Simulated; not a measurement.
# Where Al_i (8-fold void) puts its levels in the gap of Al2O3 (R-3c), part 2 of 2

Aim: at which Fermi levels does Al_i (8-fold void) in Al2O3 (R-3c) change its charge? The model is a cell of 80 host atoms with 1 Al put in.

Place-levels on PBEsol runs: charge-transition levels and formation energies with image-charge correction and potential alignment at the atomic sites; PAW set soft_1.

So far. Step 3 (place-levels, PBEsol): The host's formation energy from the elements is -3.093 eV per atom; it sets how far the chemical potentials can move.

**3. place-levels, PBEsol (continued)**

Limit set by the element alone; other compounds of these elements are not counted. Chemical potentials from the elements' reference states: Al 0.00 eV, O -5.15 eV. Formation energies (Al-rich), with the Fermi level at the valence top and at the conduction bottom (gap 6.04 eV):

```
charge  at valence top (eV)  at conduction bottom (eV)  correction included (eV)
    +3                -5.68                      12.43                      2.57
    +2                 0.18                      12.25                      1.38
    +1                 6.23                      12.27                      0.39
     0                11.72                      11.72                      0.00
```

Fermi level (eV), lowest formation energy (eV) and a bar from the least value:
```
     0.00      -5.68 
     0.55      -4.03 ###
     1.10      -2.39 ######
     1.65      -0.74 #########
     2.19       0.90 ###########
     2.74       2.55 ##############
     3.30       4.21 #################
     3.84       5.85 ####################
     4.39       7.50 #######################
     4.94       9.14 ##########################
     5.49      10.79 ############################
     6.04      11.72 ##############################
```

Limit set by the element alone; other compounds of these elements are not counted. Chemical potentials from the elements' reference states: O 0.00 eV, Al -7.73 eV. Formation energies (O-rich), with the Fermi level at the valence top and at the conduction bottom (gap 6.04 eV):

```csv
charge,at valence top (eV),at conduction bottom (eV),correction included (eV)
+3,2.05,20.17,2.57
+2,7.91,19.99,1.38
+1,13.96,20.00,0.39
0,19.45,19.45,0.00
```

(Fermi level (eV), lowest formation energy (eV)): (0.00, 2.05), (0.55, 3.70), (1.10, 5.34), (1.65, 6.99), (2.19, 8.63), (2.74, 10.28), (3.30, 11.94), (3.84, 13.59), (4.39, 15.23), (4.94, 16.88), (5.49, 18.52), (6.04, 19.45)

**4. Effect of the sampling**

The relaxations' own energies give the levels at their sampling, for comparison.

Contents of levels.relax_mesh.yaml:

```yaml
host:
  run: host.relax.run
states: [q0_M1.relax.run, qp1.relax.run, qp2_M1.relax.run, qp3.relax.run]
chemical_potentials:
  Al:
    energy: -524.554572
    dataset: <sha256 of the dataset>
```

Run with:

```
> dft place-levels levels.relax_mesh.yaml -- --threads 4 --pin off --max-ram 7536MiB
```

The log of the run:

```text
(+3/+2) 5.219 eV above the valence edge, 0.817 eV under the conduction edge
(+2/+1) 5.527 eV above the valence edge, 0.509 eV under the conduction edge
(+1/0) 5.883 eV above the valence edge, 0.154 eV under the conduction edge
formation energy of charge +3: -5.668 eV with the Fermi level at the valence edge
formation energy of charge +2: -0.449 eV with the Fermi level at the valence edge
formation energy of charge +1: +5.078 eV with the Fermi level at the valence edge
formation energy of charge 0: +10.961 eV with the Fermi level at the valence edge
  edges by pbesol, gap 6.036 eV; the host is sampled to repeats of 9.55 Å
[... the lines on each state left out ...]
```

Run time: 0.12 s. Hardware: 4 threads of Arm Neoverse V1, shared host.

Levels between neighbouring charges, in eV above the valence top:

|  | gap (eV) | (+3/+2) | (+2/+1) | (+1/0) |
| --- | --- | --- | --- | --- |
| one point at (¼, ¼, ¼) | 6.04 | 5.22 | 5.53 | 5.88 |
| a 2×2×2 shifted mesh | 6.04 | 5.86 | 6.05 | 5.49 |

Going from one point at (¼, ¼, ¼) to a 2×2×2 shifted mesh moves the levels that carry no band-filling term by up to 0.64 eV and formation energies against the elements by up to 1.15 eV; band-filling terms, which differ between samplings, are in these energies.

**5. Results**

| Property | Result |
| --- | --- |
| gap of the host | 6.04 eV (PBEsol) |
| level (plus 3/plus 2) | 5.86 eV above the valence top, not a change between lowest states |
| level (plus 2/plus 1) | 6.05 eV above the valence top, past the conduction bottom, not a change between lowest states (6.20 eV above the valence top without the band-filling term) |
| level (plus 1/0) | 5.49 eV above the valence top, not a change between lowest states (5.35 eV above the valence top without the band-filling term) |
| level (plus 3/0) | 5.80 eV above the valence top |
| lowest of the charges placed, just above the valence top (0.02 eV) | +3 |
| lowest of the charges placed, just below the conduction bottom (0.02 eV) | 0 |
| lowest formation energy at mid-gap of the charges run, Al-rich | 3.38 eV |
| lowest formation energy at mid-gap of the charges run, O-rich | 11.11 eV |

**Reading.** Of the charges placed (0, +1, +2 and +3), the lowest changes at 5.80 eV (+3/0) above the valence top, in a gap of 6.04 eV. (+3/0) lies nearer to a band edge than the share of the finite-size correction in it (0.86 eV), and that correction holds for a localised charge alone. (+3/0) passes over charge +1 and +2, which lies 0.31 and 0.06 eV above the two there; a lower structure or spin state of it, if missed, would change that. Charges above +3 and below 0 were not placed, so these runs say nothing of levels that involve them. States placed: +3 at 0 μB; +2 at 1 μB; +1 at 0 μB; 0 at 1 μB. Other spin states or structures, where not listed, weren't placed. The program finds carriers beyond a band edge of the host and adds a band-filling term at charge +1 (-0.15 eV); steps to such a charge show no bound level, and a defect level inside a band would be read the same way. Corrections reach 2.6 eV, so the cell is small for these charges and their levels are rough. Going from one point at (¼, ¼, ¼) to a 2×2×2 shifted mesh moves the levels that carry no band-filling term by up to 0.64 eV and formation energies against the elements by up to 1.15 eV; band-filling terms, which differ between samplings, are in these energies. The program doubts the alignment of potentials for at least one state, a sign that the cell is small. Keep in mind: PBEsol makes the gap too small and tends to spread out bound carriers; where a gas molecule sets a chemical potential or the host's formation energy, its binding is uncorrected; force components of up to 0.20 eV/Å remain in a run at the final settings.

Computed beside measured:

```
                                                                                                 quantity  measured           PBEsol
band gap (least gap of the host; the measured gap is an optical one, which needn't be the least gap) (eV)       8.7  6.04 (-2.66 eV)
```

Measured values from pmc:5906618 (2018).

Verdict: The band gap is off by -2.66 eV: a clear miss. Local and semilocal functionals usually give gaps below the measured ones. An optical gap can lie under the band gap by the exciton's binding. Zero-point and thermal motion shift the measured gap.

[Logs are printed without paths, hosts, clocks, repeated set-up lines and the standing remarks that a program may print on its own settings, such as how far it seeks lower states.]

[Hosts, paths, dates, database ids (printed as entryN), source tags and the programs' standing remarks are cut or masked in the printed files.]

[Where a table of states has a column of steps, it counts the stored structures, which are thinned; the runs took as many ionic steps or more.]

[A defect's name tells the site on which it was built; relaxed atoms can leave that site.]

[For some hosts the program warned that the k-mesh of the response run may be too coarse for force constants and the static dielectric constant; such warnings are not shown here.]
